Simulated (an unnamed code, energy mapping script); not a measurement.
# Spin model of EuS from collinear orders, part 3 of 3

Wanted: the magnetic order of EuS, its couplings and an estimate of its ordering temperature, by PBE+U (6 eV).

PBE with U = 6 eV on Eu f, ortho-atomic projectors; plane waves, U on orthogonalised atomic orbitals unless named otherwise, collinear spin, no spin–orbit coupling.

So far. Step 10 (Uncompensated ++− start in cell C (6 atoms)): The run ends ferrimagnetic, 2.79 meV a magnetic atom above the parallel order of its cell. Step 11 (Parallel start in cell D (6 atoms)): The run ends ferromagnetic. For each magnetic atom its energy differs from the parallel run of the first cell by -0.44 meV, an error that one common reference would have brought in.

The database entry behind the starting cell differs from later determinations by our own check (0.1 to 0.3 % short, probably kX units), so it need not match the best structure at ambient conditions.

**12. Order 8: uncompensated ++−, cell D of 6 atoms**

This order reverses 6.67 of the 12 neighbours at 4.21 Å, 2.67 of the 6 neighbours at 5.96 Å and 8 of the 24 neighbours at 7.30 Å, counted for an average magnetic atom.

input.yaml

```yaml
crystal:
  lattice:
    - [0.0, -2.9785, -2.9785]
    - [-5.957, 0.0, 0.0]
    - [2.9785, 5.957, -2.9785]
  atoms:
    - { symbol: Eu, position: [0.666666667, 0.666666667, 0.333333333], spin: 7.0 }
    - { symbol: Eu, position: [0.333333333, 0.333333333, 0.666666667], spin: 7.0 }
    - { symbol: Eu, position: [0.0, 0.0, 0.0], spin: -7.0 }
    - { symbol: S, position: [0.666666667, 0.166666667, 0.333333333] }
    - { symbol: S, position: [0.333333333, 0.833333333, 0.666666667] }
    - { symbol: S, position: [0.0, 0.5, 0.0] }
magnetization:
  spin_polarized: true
kpoints:
  mp_grid: { grid: [7, 7, 7] }
hamiltonian:
  xc: pbe
  hubbard:
    sites:
      - { species: Eu, l: f, u_eff: 6.0 }
      - { site: 0, l: f, u_eff: 6.0, starting_ns: [{ spin: up, occupation_matrix: eu1_major }, { spin: down, occupation_matrix: eu1_minor }] }
      - { site: 1, l: f, u_eff: 6.0, starting_ns: [{ spin: up, occupation_matrix: eu1_major }, { spin: down, occupation_matrix: eu1_minor }] }
      - { site: 2, l: f, u_eff: 6.0, starting_ns: [{ spin: up, occupation_matrix: eu1_minor }, { spin: down, occupation_matrix: eu1_major }] }
    projectors: ortho-atomic
    occupation_matrices:
      eu1_major:
        matrix:
          - [0.992, 0.0, 0.0, 0.0, 0.0, 0.0, 0.0]
          - [0.0, 0.994, 0.0, 0.0, 0.0, 0.001, 0.0]
          - [0.0, 0.0, 0.994, 0.0, 0.0, 0.0, -0.001]
          - [0.0, 0.0, 0.0, 0.995, 0.0, 0.0, 0.0]
          - [0.0, 0.0, 0.0, 0.0, 0.995, 0.0, 0.0]
          - [0.0, 0.001, 0.0, 0.0, 0.0, 0.993, 0.0]
          - [0.0, 0.0, -0.001, 0.0, 0.0, 0.0, 0.993]
      eu1_minor:
        matrix:
          - [0.003, 0.0, 0.0, 0.0, 0.0, 0.0, 0.0]
          - [0.0, 0.002, 0.0, 0.0, 0.0, -0.001, 0.0]
          - [0.0, 0.0, 0.002, 0.0, 0.0, 0.0, 0.001]
          - [0.0, 0.0, 0.0, 0.001, 0.0, 0.0, 0.0]
          - [0.0, 0.0, 0.0, 0.0, 0.001, 0.0, 0.0]
          - [0.0, -0.001, 0.0, 0.0, 0.0, 0.002, 0.0]
          - [0.0, 0.0, 0.001, 0.0, 0.0, 0.0, 0.002]
scf:
  occupations: { method: fermi_dirac, width: 0.05 }
output:
  eigenvalues: true
```

Started as:

```
dft run input.yaml --threads 4 --pin off --max-ram 8192MiB --backend cpu --events-out ev --progress --plain --runs-dir out
```

Numbers of over 12 decimals in the logs are rounded to 6 here.

What it wrote:

```text
[...]
Crystal: 6 atoms, lattice volume = 158.542 Å³
Basis set: ecut = 420 eV, 3099 PW (Γ)
Bands: 54, of which v1, the nominal top of the filled ones, is band 35 counted from 1 (34 counted from 0)
Symmetry: 4 space group operations
k-points: 100 of 343
[...]
Starting moments: Σ|m| = 21 μB on 3 of 6 sites
[...]
k-point 0 ↑: bands = [... 31 lower, 8.1258, 8.1457, 8.1756, 8.2563, 8.8401, 8.8428, 8.8556, 11.4572, ... 15 higher]
  k-point 1 ↑: bands = [... 31 lower, 8.1512, 8.1540, 8.1707, 8.2931, 8.6886, 8.7563, 8.7907, 11.1519, ... 15 higher]
  k-point 2 ↑: bands = [... 31 lower, 8.1646, 8.1870, 8.2549, 8.3652, 8.4790, 8.5811, 8.6662, 10.4159, ... 15 higher]
  k-point 99 ↓: bands = [... 31 lower, 12.0718, 12.5848, 13.1908, 13.3541, 13.8044, 14.0532, 14.4672, 14.5477, ... 15 higher]
Occupation matrices written to <dir>
[key lines of the parts left out:]
SCF converged after 13 iterations
Magnetization: 7.0000 μB (38.0000 up, 31.0000 down)
Free energy (F): -29017.675669 eV
Fermi energy:    9.376688 eV
```

It took 39 s on 4 threads of Arm Neoverse V2, shared host; peak memory 1.7 GiB.

The run ends ferrimagnetic, 5.31 meV a magnetic atom above the parallel order of its cell.

**13. Parallel start in cell E (6 atoms)**

A new cell needs its own zero of energy.

This run holds the same structure in another cell (b 5.957 → 4.212 Å, c 7.296 → 9.419 Å, α 114.1 → 102.9°, β 106.8 → 102.9°).

input.yaml: that of step 12 with these lines changed.

```diff
@@ -2,12 +2,12 @@
   lattice:
-    - [0.0, -2.9785, -2.9785]
-    - [-5.957, 0.0, 0.0]
-    - [2.9785, 5.957, -2.9785]
+    - [0.0, 2.9785, 2.9785]
+    - [0.0, 2.9785, -2.9785]
+    - [-8.9355, -2.9785, 0.0]
   atoms:
+    - { symbol: Eu, position: [0.0, 0.0, 0.0], spin: 7.0 }
+    - { symbol: Eu, position: [0.333333333, 0.333333333, 0.666666667], spin: 7.0 }
     - { symbol: Eu, position: [0.666666667, 0.666666667, 0.333333333], spin: 7.0 }
-    - { symbol: Eu, position: [0.333333333, 0.333333333, 0.666666667], spin: 7.0 }
-    - { symbol: Eu, position: [0.0, 0.0, 0.0], spin: -7.0 }
-    - { symbol: S, position: [0.666666667, 0.166666667, 0.333333333] }
-    - { symbol: S, position: [0.333333333, 0.833333333, 0.666666667] }
-    - { symbol: S, position: [0.0, 0.5, 0.0] }
+    - { symbol: S, position: [0.833333333, 0.833333333, 0.666666667] }
+    - { symbol: S, position: [0.166666667, 0.166666667, 0.333333333] }
+    - { symbol: S, position: [0.5, 0.5, 0.0] }
 magnetization:
@@ -15,3 +15,3 @@
 kpoints:
-  mp_grid: { grid: [7, 7, 7] }
+  mp_grid: { grid: [6, 6, 6] }
 hamiltonian:
@@ -23,3 +23,3 @@
       - { site: 1, l: f, u_eff: 6.0, starting_ns: [{ spin: up, occupation_matrix: eu1_major }, { spin: down, occupation_matrix: eu1_minor }] }
-      - { site: 2, l: f, u_eff: 6.0, starting_ns: [{ spin: up, occupation_matrix: eu1_minor }, { spin: down, occupation_matrix: eu1_major }] }
+      - { site: 2, l: f, u_eff: 6.0, starting_ns: [{ spin: up, occupation_matrix: eu1_major }, { spin: down, occupation_matrix: eu1_minor }] }
     projectors: ortho-atomic
```

What it wrote:

```text
[...]
Crystal: 6 atoms, lattice volume = 158.542 Å³
Basis set: ecut = 420 eV, 3097 PW (Γ)
Bands: 54, of which v1, the nominal top of the filled ones, is band 35 counted from 1 (34 counted from 0)
Symmetry: 24 space group operations
k-points: 46 of 216
[...]
Starting moments: Σ|m| = 21 μB on 3 of 6 sites
[...]
k-point 0 ↑: bands = [... 31 lower, 8.0675, 8.0675, 8.1006, 8.1006, 8.1366, 8.1366, 8.1368, 8.6587, ... 15 higher]
  k-point 1 ↑: bands = [... 31 lower, 8.0708, 8.0751, 8.0754, 8.1319, 8.1319, 8.1330, 8.1491, 8.6541, ... 15 higher]
  k-point 2 ↑: bands = [... 31 lower, 8.0818, 8.0876, 8.0967, 8.1186, 8.1186, 8.1223, 8.2293, 8.5728, ... 15 higher]
  k-point 45 ↓: bands = [... 31 lower, 14.6616, 14.6616, 15.5786, 15.5786, 16.0492, 16.5483, 16.5485, 16.5750, ... 15 higher]
Occupation matrices written to <dir>
[key lines of the parts left out:]
SCF converged after 12 iterations
Magnetization: 21.0000 μB (45.0000 up, 24.0000 down)
Free energy (F): -29017.690659 eV
Fermi energy:    9.374371 eV
```

Elapsed: 22 s, on 4 threads; peak memory 1 GiB; 72 s of CPU time.

The run ends ferromagnetic. For each magnetic atom its energy differs from the parallel run of the first cell by -0.12 meV, an error that one common reference would have brought in.

**14. Run 10 (uncompensated ++−; cell E, 6 atoms)**

This order reverses 5.33 of the 12 neighbours at 4.21 Å, 1.33 of the 6 neighbours at 5.96 Å and 16 of the 24 neighbours at 7.30 Å, counted for an average magnetic atom.

input.yaml: that of step 13 with these lines changed.

```diff
@@ -8,3 +8,3 @@
     - { symbol: Eu, position: [0.333333333, 0.333333333, 0.666666667], spin: 7.0 }
-    - { symbol: Eu, position: [0.666666667, 0.666666667, 0.333333333], spin: 7.0 }
+    - { symbol: Eu, position: [0.666666667, 0.666666667, 0.333333333], spin: -7.0 }
     - { symbol: S, position: [0.833333333, 0.833333333, 0.666666667] }
@@ -23,3 +23,3 @@
       - { site: 1, l: f, u_eff: 6.0, starting_ns: [{ spin: up, occupation_matrix: eu1_major }, { spin: down, occupation_matrix: eu1_minor }] }
-      - { site: 2, l: f, u_eff: 6.0, starting_ns: [{ spin: up, occupation_matrix: eu1_major }, { spin: down, occupation_matrix: eu1_minor }] }
+      - { site: 2, l: f, u_eff: 6.0, starting_ns: [{ spin: up, occupation_matrix: eu1_minor }, { spin: down, occupation_matrix: eu1_major }] }
     projectors: ortho-atomic
```

What it wrote:

```text
[...]
Crystal: 6 atoms, lattice volume = 158.542 Å³
Basis set: ecut = 420 eV, 3097 PW (Γ)
Bands: 54, of which v1, the nominal top of the filled ones, is band 35 counted from 1 (34 counted from 0)
Symmetry: 8 space group operations
k-points: 46 of 216
[...]
Starting moments: Σ|m| = 21 μB on 3 of 6 sites
[...]
k-point 0 ↑: bands = [... 31 lower, 8.2023, 8.2023, 8.6689, 8.6689, 8.8484, 8.9215, 8.9215, 10.0519, ... 15 higher]
  k-point 1 ↑: bands = [... 31 lower, 8.1962, 8.1962, 8.6728, 8.6728, 8.7019, 8.8963, 8.8963, 9.9609, ... 15 higher]
  k-point 2 ↑: bands = [... 31 lower, 8.1804, 8.1804, 8.4784, 8.6829, 8.6829, 8.8456, 8.8456, 9.8547, ... 15 higher]
  k-point 45 ↓: bands = [... 31 lower, 10.0188, 11.1608, 11.6017, 13.8265, 13.9526, 14.1219, 14.1957, 14.3004, ... 15 higher]
Occupation matrices written to <dir>
[key lines of the parts left out:]
SCF converged after 12 iterations
Magnetization: 7.0000 μB (38.0000 up, 31.0000 down)
Free energy (F): -29017.677504 eV
Fermi energy:    9.385907 eV
```

The job ended after 18 s (4 threads; peak memory 1 GiB).

The run ends ferrimagnetic, 4.38 meV a magnetic atom above the parallel order of its cell.

**15. Mapping onto a Heisenberg model**

Each energy difference is a sum of couplings weighted by the pairs that the order reverses. A few near shells are fitted to the differences by least squares. Energies are those extrapolated to zero occupation width, not the free energies F.

The orders that converged (zero: parallel moments in the same cell):

```
                      order  atoms  energy (meV a magnetic atom)  moments (μB)  moments kept as typed  opposed neighbours at 4.21, 5.96, 7.30 Å
         parallel in cell A      4                          0.00          6.87                    yes                                   0, 0, 0
   compensated +− in cell A      4                          6.78          6.87                    yes                                  8, 0, 16
         parallel in cell B      4                          0.00          6.87                    yes                                   0, 0, 0
   compensated +− in cell B      4                          4.12          6.88                    yes                                  6, 6, 12
         parallel in cell C      6                          0.00          6.87                    yes                                   0, 0, 0
uncompensated ++− in cell C      6                          2.79          6.87                    yes                                  4, 4, 12
         parallel in cell D      6                          0.00          6.87                    yes                                   0, 0, 0
uncompensated ++− in cell D      6                          5.31          6.87                    yes                             6.67, 2.67, 8
         parallel in cell E      6                          0.00          6.87                    yes                                   0, 0, 0
uncompensated ++− in cell E      6                          4.38          6.87                    yes                            5.33, 1.33, 16
```

The Heisenberg fit (each pair counts twice, positive J is ferromagnetic):

```
 pair  distance (Å)  neighbours  J (meV)
Eu–Eu          4.21          12    0.426
Eu–Eu          5.96           6  -0.0800
Eu–Eu          7.30          24   2.3e-4
```

Adding the shell at 8.42 Å gives 0.42, -0.081, -1.3e-4 and 0.0068 meV and a mean-field temperature of 36.2 K.

In mean field these couplings order at 35.9 K, at q = 0 (the pattern repeats with the chemical cell).

**16. Finite temperature**

Mean field ignores fluctuations and overstates the ordering temperature, so the model is also sampled. The heat capacity peaks where order sets in.

Classical unit spins with these couplings on 8×8×8 copies of a cell that holds the lowest order (512 spins), heat-bath sweeps, cooled from random directions, 1009 sweeps to settle and 3027 measured at each temperature, averaged over 4 runs.

```
T (K)  order along the lowest pattern  net moment  heat capacity (k_B a spin)
 4.31                            0.95        0.95                        1.05
 7.37                            0.91        0.91                        1.07
 12.0                            0.84        0.84                        1.19
 15.0                            0.79        0.79                        1.25
 18.1                            0.73        0.73                        1.39
 22.7                            0.61        0.61                        1.76
 25.7                            0.49        0.49                        2.09
 28.8                            0.28        0.28                        1.68
 31.9                            0.16        0.16                        0.73
 36.4                            0.10        0.10                        0.37
 39.5                            0.09        0.09                        0.27
```

The smoothed heat capacity peaks at 26.2 K.

**17. What came out**

```yaml
lowest_order_tried: parallel
largest_fitted_value_eu_eu_at_4p21_a: 0.426 meV
ordering_temperature_mean_field: 35.9 K
heat_capacity_peak_monte_carlo: 26.2 K
```

Of the orders tried, EuS prefers parallel moments under PBE+U (6 eV), and the heat capacity of the fitted model peaks near 26 K (Monte Carlo, classical spins). The largest fitted coupling is the Eu–Eu pair at 4.21 Å, ferromagnetic at 0.43 meV, across a ligand at about 90°. The orders also reverse pairs at 8.42 Å, which are not fitted, so the fitted values hold their part too. With 5 differences for 3 couplings the fit misses by 0.052 meV at most, a small part of the spread. Moments change by under 0.1 % against the parallel run of the same cell, so their size stays put. Monte Carlo puts the peak at 0.73 of the mean-field temperature, since mean field leaves out fluctuations. In tests on simple cubic and body-centred models such peaks lay 5 to 6 % under the bulk value. The parallel order holds 7 μB a magnetic atom, spin 3.5; the common factor (S+1)/S would raise the classical 26.2 K to 33.7 K, a correction that often overshoots. The classical value and the one scaled by (S+1)/S differ by a factor of 1.3, so closeness of either to the measured temperature is partly a matter of convention.

Comparison with the measured values:

| quantity | measured | PBE+U (6 eV), Monte Carlo | PBE+U (6 eV), Monte Carlo × (S+1)/S |
| --- | --- | --- | --- |
| ordering temperature (spin model) (K) | 16.2 | 26.2 (+61.7 %) | 33.7 (+107.9 %) |

Measured values from pmc:8786971 (2022).

Verdict: The ordering temperature is off by +61.7 % at PBE+U (6 eV), Monte Carlo: a clear miss. No cell relaxation is part of this session.

[Logs and program files are shortened in this print: banners, set-up blocks, solver, clock and traceback lines can be left out without a mark of their own.]

[Logs are printed without paths, hosts, clocks, repeated set-up lines and the standing remarks that a program may print on its own settings, such as how far it seeks lower states.]

[Hosts, paths, dates, database ids (printed as entryN), source tags and the programs' standing remarks are cut or masked in the printed files.]

[Where a cell is said to come from a database of computed structures, the database is the Materials Project.]
